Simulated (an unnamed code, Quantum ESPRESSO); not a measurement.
# SrO (P6_3/mmc): zone-centre phonons

Which modes does SrO (P6_3/mmc) have at the zone centre?

Program: Quantum ESPRESSO 7.5. Level of theory: DFT LDA, scalar-relativistic, plane waves, JTH PAW pseudopotentials. Results are calculated unless marked as measured.

This is a report of a sequence of runs, with most program output left out.

**1. The structure**

It takes space group P6_3/mmc (No. 194, hexagonal). The conventional cell has a = 3.553 Å, b = 3.553 Å, c = 6.217 Å, α = 90.00°, β = 90.00°, γ = 120.00°. Nearest to Sr lie 6 O at 2.57 Å. Nearest to O lie 6 Sr at 2.57 Å. Farther neighbours and most contacts between anions are not listed.

**2. A probe with smearing**

Before anything dear is run, a loose run with smearing shows whether this is a metal and how far the cell is from rest.

File probe.in:

```
&CONTROL
  calculation = 'scf'
  prefix      = 'x'
  outdir      = './tmp'
  pseudo_dir  = './pseudo'
  tprnfor     = .true.
  tstress     = .true.
  verbosity   = 'high'
/
&SYSTEM
  ibrav       = 0
  nat         = 4
  ntyp        = 2
  ecutwfc     = 50.0
  ecutrho     = 250.0
  occupations = 'smearing'
  smearing    = 'gaussian'
  degauss     = 0.01
/
&ELECTRONS
  conv_thr         = 1.0d-07
  mixing_beta      = 0.7
  electron_maxstep = 100
/
ATOMIC_SPECIES
 Sr     87.6200  Sr.upf
 O      15.9990  O.upf
CELL_PARAMETERS angstrom
     3.553288090    0.000000000    0.000000000
    -1.776644050    3.077237750    0.000000000
     0.000000000    0.000000000    6.217303980
ATOMIC_POSITIONS crystal
 Sr     0.333333330   0.666666670   0.250000000
 Sr     0.666666670   0.333333330   0.750000000
 O      0.000000000   0.000000000   0.000000000
 O      0.000000000   0.000000000   0.500000000
K_POINTS automatic
 6 6 4 0 0 0
```

The run is started by

```sh
> OMP_NUM_THREADS=1 mpirun -n 4 pw.x -nk 4 -in probe.in > probe.out
```

Hardware: 4 MPI ranks of Arm Neoverse V2, shared host.

Read from the output:

```yaml
volume_per_atom: 17.00 Å³
pressure: -5.979 GPa
gap_on_the_k_mesh: 2.869 eV
```

A gap of 2.9 eV opens on this mesh, so the crystal is taken as an insulator; the start stands at -6.0 GPa.

**3. Relaxation**

The harmonic expansion starts where the forces on the atoms vanish, and stress shifts the frequencies, so cell and atoms are relaxed with tight thresholds.

File relax.in:

```
&CONTROL
  calculation   = 'vc-relax'
  prefix        = 'x'
  outdir        = './tmp'
  pseudo_dir    = './pseudo'
  tprnfor       = .true.
  tstress       = .true.
  forc_conv_thr = 2.0d-05
  etot_conv_thr = 1.0d-07
  nstep         = 40
/
&SYSTEM
  ibrav       = 0
  nat         = 4
  ntyp        = 2
  ecutwfc     = 50.0
  ecutrho     = 250.0
  occupations = 'fixed'
  nbnd        = 18
/
&ELECTRONS
  conv_thr         = 1.0d-11
  mixing_beta      = 0.7
  electron_maxstep = 100
/
&IONS
/
&CELL
  press_conv_thr = 0.1
/
ATOMIC_SPECIES
 Sr     87.6200  Sr.upf
 O      15.9990  O.upf
CELL_PARAMETERS angstrom
     3.553288090    0.000000000    0.000000000
    -1.776644050    3.077237750    0.000000000
     0.000000000    0.000000000    6.217303980
ATOMIC_POSITIONS crystal
 Sr     0.333333330   0.666666670   0.250000000
 Sr     0.666666670   0.333333330   0.750000000
 O      0.000000000   0.000000000   0.000000000
 O      0.000000000   0.000000000   0.500000000
K_POINTS automatic
 6 6 4 0 0 0
```

The run is started by

```sh
> OMP_NUM_THREADS=1 mpirun -n 4 pw.x -nk 4 -in relax.in > relax.out
```

The steps of the relaxation:

| step | energy less that of the first step (eV) | largest force (eV/Å) | pressure (GPa) | volume (Å³) |
| --- | --- | --- | --- | --- |
| 1 | 0.0000 | 0.0000 | -5.99 | 67.98 |
| 2 | -0.0618 | 0.0000 | -3.54 | 65.93 |
| 3 | -0.0894 | 0.0000 | 0.48 | 63.17 |
| 4 | -0.0900 | 0.0000 | -0.04 | 63.49 |
| 5 | -0.0900 | 0.0000 | -0.03 | 63.48 |
| 6 | -0.0901 | 0.0000 | 0.00 | 63.45 |
| 7 | -0.0901 | 0.0000 | 0.00 | 63.45 |
| 8 | -0.0823 | 0.0000 | 0.05 | 63.45 |

| conventional cell, symmetrised | before | after | change |
| --- | --- | --- | --- |
| a (Å) | 3.553 | 3.472 | -2.3 % |
| b (Å) | 3.553 | 3.472 | -2.3 % |
| c (Å) | 6.217 | 6.078 | -2.2 % |
| volume (Å³/atom) | 17.00 | 15.86 | -6.7 % |

Final coordinates:

```cif
data_structure
_symmetry_space_group_name_H-M 'P 1'
_symmetry_Int_Tables_number 1
_cell_length_a 3.4720
_cell_length_b 3.4720
_cell_length_c 6.0778
_cell_angle_alpha 90.000
_cell_angle_beta 90.000
_cell_angle_gamma 120.000
_cell_volume 63.45
loop_
_atom_site_label
_atom_site_type_symbol
_atom_site_fract_x
_atom_site_fract_y
_atom_site_fract_z
_atom_site_occupancy
Sr1 Sr 0.33333 0.66667 0.25000 1
Sr2 Sr 0.66667 0.33333 0.75000 1
O3 O 0.00000 0.00000 0.00000 1
O4 O 0.00000 0.00000 0.50000 1
```

The last row of the table of steps is pw.x's closing run on a basis chosen anew for the final cell, so its energy can jump.

This step gave:

- volume per atom: 15.86 Å³
- pressure: 0.04600 GPa
- gap on the k-mesh: 2.937 eV

The volume changes by -6.7 % from the cell with which this run began.

**4. Self-consistent run for the response**

The response is built on this ground state, so it is converged far tighter than an energy would need. With a gap, occupations are fixed, which also allows the response to an electric field.

File scf.in:

```
&CONTROL
  calculation = 'scf'
  prefix      = 'x'
  outdir      = './tmp'
  pseudo_dir  = './pseudo'
  tprnfor     = .true.
  tstress     = .true.
/
&SYSTEM
  ibrav       = 0
  nat         = 4
  ntyp        = 2
  ecutwfc     = 50.0
  ecutrho     = 250.0
  occupations = 'fixed'
  nbnd        = 18
/
&ELECTRONS
  conv_thr         = 1.0d-12
  mixing_beta      = 0.7
  electron_maxstep = 100
/
ATOMIC_SPECIES
 Sr     87.6200  Sr.upf
 O      15.9990  O.upf
CELL_PARAMETERS angstrom
     3.472014411    0.000000000    0.000000000
    -1.736007208    3.006852681    0.000000000
     0.000000000    0.000000000    6.077827683
ATOMIC_POSITIONS crystal
 Sr     0.333333333   0.666666667   0.250000000
 Sr     0.666666667   0.333333333   0.750000000
 O      0.000000000   0.000000000   0.000000000
 O      0.000000000   0.000000000   0.500000000
K_POINTS automatic
 6 6 4 0 0 0
```

The run is started by

```sh
> OMP_NUM_THREADS=1 mpirun -n 4 pw.x -nk 4 -in scf.in > scf.out
```

The cell stands at 0.046 GPa, close enough for phonons.

**5. Zone-centre response**

At q = 0 one unit cell holds all displacements; symmetry groups them into irreducible representations that are solved one by one. The response to a field gives ε∞ and the Born charges, which polar modes need.

File ph.in:

```
phonons
&INPUTPH
  prefix = 'x'
  outdir = './tmp'
  fildyn = 'g.dyn'
  tr2_ph = 1.0d-18
  epsil  = .true.
/
0.000000000 0.000000000 0.000000000
```

The run is started by

```sh
> OMP_NUM_THREADS=1 mpirun -n 4 ph.x -nk 4 -in ph.in > ph.out
```

Read from the output:

```
miss of the charge sum rule                                       : 0.003100 e
largest acoustic frequency at the zone centre before the sum rule : 0.96 cm⁻¹
highest optical zone-centre mode (no LO-TO term)                  : 487.9 cm⁻¹
lowest optical zone-centre mode                                   : 124.7 cm⁻¹
mean high-frequency dielectric constant                           : 4.012
largest Born charge in size (third of the trace)                  : 2.369 e
```

Optical modes; normalised displacements of the dynamical-matrix file. Modes at Γ, with each element's share of the kinetic energy:

| mode | frequency (cm⁻¹) | symmetry | Sr % | O % |
| --- | --- | --- | --- | --- |
| 1 | 124.7 | E2g | 100 | 0 |
| 2 | 124.7 | E2g | 100 | 0 |
| 3 | 215.9 | E2u | 0 | 100 |
| 4 | 215.9 | E2u | 0 | 100 |
| 5 | 234.4 | A2u | 15 | 85 |
| 6 | 246.0 | B1g | 100 | 0 |
| 7 | 276.2 | E1u | 15 | 85 |
| 8 | 276.2 | E1u | 15 | 85 |
| 9 | 487.9 | B2u | 0 | 100 |

Displacements in mode 2 (124.7 cm⁻¹), the largest set to 1:
```
Sr1 -0.62 -1.00  0.00
Sr2  0.62  1.00  0.00
O3   0.00  0.00  0.00
O4   0.00  0.00  0.00
```

Displacements in mode 5 (234.4 cm⁻¹), the largest set to 1:
```
Sr1  0.00  0.00 -0.18
Sr2  0.00  0.00 -0.18
O3   0.00  0.00  1.00
O4   0.00  0.00  1.00
```

Born charge (rows field, columns displacement), before the sum rule (e), principal values of the symmetric part by kind of site:

| atom | atoms with these values | low | middle | high | mean |
| --- | --- | --- | --- | --- | --- |
| Sr1 | 2 | 2.24 | 2.24 | 2.62 | 2.37 |
| O3 | 2 | -2.62 | -2.24 | -2.24 | -2.37 |

In full for Sr1:

```
2.24 0.00 0.00
0.00 2.24 0.00
0.00 0.00 2.62
```

High-frequency dielectric tensor:

```
3.93 0.00 0.00
0.00 3.93 0.00
0.00 0.00 4.17
```

The acoustic modes at Γ come out as far as 1.0 cm⁻¹ from zero, where they should vanish, a small numerical error; the Born charges miss their sum rule by 0.0031 e, which is good.

**6. Modes with the sum rule**

A rigid shift of the crystal must cost nothing, but grids and finite bases break this; the acoustic sum rule is imposed before the matrix is diagonalised again. With Born charges the intensities follow, and the static dielectric tensor.

File dynmat.in:

```
&INPUT
  fildyn = 'g.dyn'
  asr    = 'simple'
  lperm  = .true.
/
```

The run is started by

```sh
> dynmat.x -in dynmat.in > dynmat.out
```

Hardware: 1 thread.

Read from the output:

```
mean static dielectric constant : 13.82
```

Zone-centre frequencies as printed; negative means imaginary. Modes:

| mode | frequency (cm⁻¹) |
| --- | --- |
| 1 | 0 |
| 2 | 0 |
| 3 | 0 |
| 4 | 124.7 |
| 5 | 124.7 |
| 6 | 215.9 |
| 7 | 215.9 |
| 8 | 234.4 |
| 9 | 246 |
| 10 | 276.2 |
| 11 | 276.2 |
| 12 | 487.9 |

Degenerate modes summed, no LO-TO term. Infrared lines, with heights relative to the strongest:

| position (cm⁻¹) | lines merged | label | IR intensity, relative |
| --- | --- | --- | --- |
| 125 | 2 | E2g | 0.0 |
| 216 | 2 | E2u | 0.0 |
| 234 | 1 | A2u | 68 |
| 246 | 1 | B1g | 0.0 |
| 276 | 2 | E1u | 100 |
| 488 | 1 | B2u | 0.0 |

Static dielectric tensor (ions relaxed, fixed cell):

```
11.49  0.00  0.00
 0.00 11.49  0.00
 0.00  0.00 18.48
```

The rule moves no optical mode by more than 0.1 cm⁻¹.

**7. Sum rules set otherwise: a sum rule for molecules or wires on a crystal**

This rule also removes rotations, which suits molecules and not a crystal; it is tried to see the harm.

File dynmat.in:

```
&INPUT
  fildyn = 'g.dyn'
  asr    = 'zero-dim'
  lperm  = .true.
/
```

The run is started by

```sh
> dynmat.x -in dynmat.in > dynmat.out
```

The run ended normally, but on settings that are not sound.

The fault: a sum rule for molecules or wires on a crystal; 3 optical modes are projected out to zero frequency, as if they were rotations, and the static dielectric tensor is spoilt.

For a crystal the rule has to be 'simple' or 'crystal'.

Zone-centre frequencies as printed; negative means imaginary. Modes:

| mode | frequency (cm⁻¹) |
| --- | --- |
| 1 | 0 |
| 2 | 0 |
| 3 | 0 |
| 4 | 0 |
| 5 | 0 |
| 6 | 0 |
| 7 | 163.8 |
| 8 | 206.3 |
| 9 | 233.3 |
| 10 | 268.9 |
| 11 | 281.6 |
| 12 | 487.9 |

**8. Sum rules set otherwise (asr no)**

Without the rule the raw error of the acoustic modes shows.

File dynmat.in:

```
&INPUT
  fildyn = 'g.dyn'
  asr    = 'no'
  lperm  = .true.
/
```

The run is started by

```sh
> dynmat.x -in dynmat.in > dynmat.out
```

Zone-centre frequencies as printed; negative means imaginary. Modes:

| mode | frequency (cm⁻¹) |
| --- | --- |
| 1 | -0.49 |
| 2 | -0.49 |
| 3 | 0.96 |
| 4 | 124.7 |
| 5 | 124.7 |
| 6 | 215.9 |
| 7 | 215.9 |
| 8 | 234.4 |
| 9 | 246 |
| 10 | 276.2 |
| 11 | 276.2 |
| 12 | 487.9 |

Against the first rule no mode moves by more than 1.0 cm⁻¹.

**9. Modes along a direction of q (1 0 0)**

A longitudinal polar mode sets up a macroscopic field that stiffens it; the term hangs on the direction from which q goes to zero.

File dynmat.in:

```
&INPUT
  fildyn = 'g.dyn'
  asr    = 'simple'
  q(1)   = 1.0
  q(2)   = 0.0
  q(3)   = 0.0
/
```

The run is started by

```sh
> dynmat.x -in dynmat.in > dynmat.out
```

This step gave:

| Quantity | Value |
| --- | --- |
| highest mode moved by the LO-TO term | 472.2 cm⁻¹ |

Zone-centre frequencies as printed; negative means imaginary. Modes:

| mode | frequency (cm⁻¹) |
| --- | --- |
| 1 | 0 |
| 2 | 0 |
| 3 | 0 |
| 4 | 124.7 |
| 5 | 124.7 |
| 6 | 215.9 |
| 7 | 215.9 |
| 8 | 234.4 |
| 9 | 246 |
| 10 | 276.2 |
| 11 | 472.2 |
| 12 | 487.9 |

The field moves one mode, from 276 to 472 cm⁻¹; the others stay.

**10. Modes along a direction of q (0 0 1)**

File dynmat.in:

```
&INPUT
  fildyn = 'g.dyn'
  asr    = 'simple'
  q(1)   = 0.0
  q(2)   = 0.0
  q(3)   = 1.0
/
```

The run is started by

```sh
> dynmat.x -in dynmat.in > dynmat.out
```

Read from the output:

```yaml
highest_mode_moved_by_the_lo_to_term: 493.3 cm⁻¹
```

Zone-centre frequencies as printed; negative means imaginary. Modes:

| mode | frequency (cm⁻¹) |
| --- | --- |
| 1 | 0 |
| 2 | 0 |
| 3 | 0 |
| 4 | 124.7 |
| 5 | 124.7 |
| 6 | 215.9 |
| 7 | 215.9 |
| 8 | 246 |
| 9 | 276.2 |
| 10 | 276.2 |
| 11 | 487.9 |
| 12 | 493.3 |

The field moves one mode, from 234 to 493 cm⁻¹; the others stay.

**11. The LO-TO splitting (1 1 1)**

File dynmat.in:

```
&INPUT
  fildyn = 'g.dyn'
  asr    = 'simple'
  q(1)   = 1.0
  q(2)   = 1.0
  q(3)   = 1.0
/
```

The run is started by

```sh
> dynmat.x -in dynmat.in > dynmat.out
```

Hardware: 1 thread.

This step gave:

- highest mode moved by the LO-TO term: 479.0 cm⁻¹

Zone-centre frequencies as printed; negative means imaginary. Modes:

| mode | frequency (cm⁻¹) |
| --- | --- |
| 1 | 0 |
| 2 | 0 |
| 3 | 0 |
| 4 | 124.7 |
| 5 | 124.7 |
| 6 | 215.9 |
| 7 | 215.9 |
| 8 | 246 |
| 9 | 250.9 |
| 10 | 276.2 |
| 11 | 479 |
| 12 | 487.9 |

The field moves 2 modes; the highest of them now lies at 479 cm⁻¹, where the highest that moved away lay at 276.

**12. A second program**

The same cell goes through another code, with its own cutoff. The potentials differ. Its k mesh is centred on Γ.

This step: DFT LDA, scalar-relativistic, plane waves, PAW (unnamed code).

File input.yaml:

```yaml
crystal:
  lattice:
    - [3.4720144113, 0.0, 0.0]
    - [-1.7360072084, 3.0068526809, 0.0]
    - [0.0, 0.0, 6.077827683]
  atoms:
    - { symbol: Sr, position: [0.3333333333, 0.6666666667, 0.25] }
    - { symbol: Sr, position: [0.6666666667, 0.3333333333, 0.75] }
    - { symbol: O, position: [0.0, 0.0, 0.0] }
    - { symbol: O, position: [0.0, 0.0, 0.5] }
kpoints:
  mp_grid: { grid: [6, 6, 4] }
hamiltonian:
  xc: lda
scf:
  occupations: { method: fixed }
output:
  eigenvalues: true
phonons:
  method: dfpt
  dielectric: true
  rigid_motions: translations
```

The run is started by

```sh
> dft run input.yaml --threads 4 --pin off --max-ram 8192MiB --backend cpu --events-out ev --progress --plain --runs-dir out
```

Run time: 20 s. Hardware: 4 threads; peak memory 0.54 GiB; 76 s of CPU time.

Numbers from this step:

| Property | Result |
| --- | --- |
| gap on the k-mesh | 2.938 eV |
| sum-rule residual before enforcement | 4.87e-4 eV/Å² |
| miss of the charge sum rule | 0.003995 e |
| estimated error of the dielectric tensor | 0.01175 |
| estimated error of the Born charges | 0.01729 e |
| highest optical zone-centre mode (no LO-TO term) | 488.1 cm⁻¹ |
| lowest optical zone-centre mode | 125.0 cm⁻¹ |
| mean high-frequency dielectric constant | 4.015 |
| mean static dielectric constant | 13.74 |
| highest mode moved by the LO-TO term | 494.0 cm⁻¹ |

Transverse modes. Lines of the infrared spectrum (strongest = 100):

| position (cm⁻¹) | label | IR intensity ((D/Å)²/amu), degenerate modes summed, relative |
| --- | --- | --- |
| 125 | E2g | 0.0 |
| 217 | E2u | 0.0 |
| 236 | A2u | 68 |
| 246 | B1g | 0.0 |
| 277 | E1u | 100 |
| 488 | B2u | 0.0 |

**13. The two compared: QE JTH and the unnamed code, PAW**

Numbers from this step:

| Quantity | Value |
| --- | --- |
| root-mean-square difference | 0.82 cm⁻¹ |
| largest difference | 1.38 cm⁻¹ |

Frequencies side by side, by row:

| q (reciprocal lattice) | mode | QE JTH (cm⁻¹) | unnamed code, PAW (cm⁻¹) |
| --- | --- | --- | --- |
| 0 0 0 | 1 | 0 | 0 |
| 0 0 0 | 2 | 0 | 0 |
| 0 0 0 | 3 | 0 | 0 |
| 0 0 0 | 4 | 124.7 | 125 |
| 0 0 0 | 5 | 124.7 | 125 |
| 0 0 0 | 6 | 215.9 | 216.9 |
| 0 0 0 | 7 | 215.9 | 216.9 |
| 0 0 0 | 8 | 234.4 | 235.8 |
| 0 0 0 | 9 | 246 | 246.2 |
| 0 0 0 | 10 | 276.2 | 277.1 |
| 0 0 0 | 11 | 276.2 | 277.1 |
| 0 0 0 | 12 | 487.9 | 488.1 |

The two runs side by side. Further quantities:

| quantity | QE JTH | unnamed code, PAW |
| --- | --- | --- |
| mean ε∞ | 4.012 | 4.015 |
| largest Born charge in size (e; the first before, the second after the charge sum rule) | 2.369 | 2.369 |

At the zone centre the largest difference (acoustic modes at Γ apart) is 0.3 % of the highest mode.

**14. Outcome**

```yaml
space_group_after_relaxation: P6_3/mmc
volume_per_atom: 15.9 Å³
gap_on_the_k_mesh: 2.94 eV
highest_optical_zone_centre_mode_no_lo_to_term: 487.9 cm⁻¹
lowest_optical_zone_centre_mode: 124.7 cm⁻¹
highest_mode_moved_by_the_lo_to_term: 493.3 cm⁻¹
mean_high_frequency_dielectric_constant: 4.01
largest_born_charge_in_size_third_of_the_trace: 2.37 e
mean_static_dielectric_constant: 13.8
imaginary_optical_modes_at_the_zone_centre_no_q_mesh_in_this_session: none
largest_difference_from_dft_paw: 1.38 cm⁻¹
```

**Reading.** At the LDA level the optical modes of SrO (P6_3/mmc) at the zone centre (no LO-TO term) run from 125 to 488 cm⁻¹. Along the directions run, the highest mode that the macroscopic field moves lies at 493 cm⁻¹. Lattice motion raises the mean dielectric constant from 4.012 to 13.82. The Born charge of Sr is 2.369 e against a formal charge of +2, somewhat above it. Of the 9 optical modes, 2 are Raman active alone, 4 are silent and 3 are infrared active alone; inversion symmetry keeps the two sets apart. QE JTH and the unnamed code, PAW differ by 0.8 cm⁻¹ in the root mean square and by 1.4 cm⁻¹ at most, 0.3 % of the highest mode compared (acoustic modes at Γ left out); the two use different potentials, and the cell was not relaxed for the second set. These are harmonic frequencies at zero temperature: anharmonic shifts and linewidths and thermal expansion are left out. The structure comes from a database and need not be the phase that is stable at ambient conditions.

[Host names and launcher messages were left out of these logs when they were recorded.]

[Logs are printed without paths, hosts, clocks, repeated set-up lines and the standing remarks that a program may print on its own settings, such as how far it seeks lower states.]

[Hosts, paths, dates, database ids (printed as entryN), source tags and the programs' standing remarks are cut or masked in the printed files.]
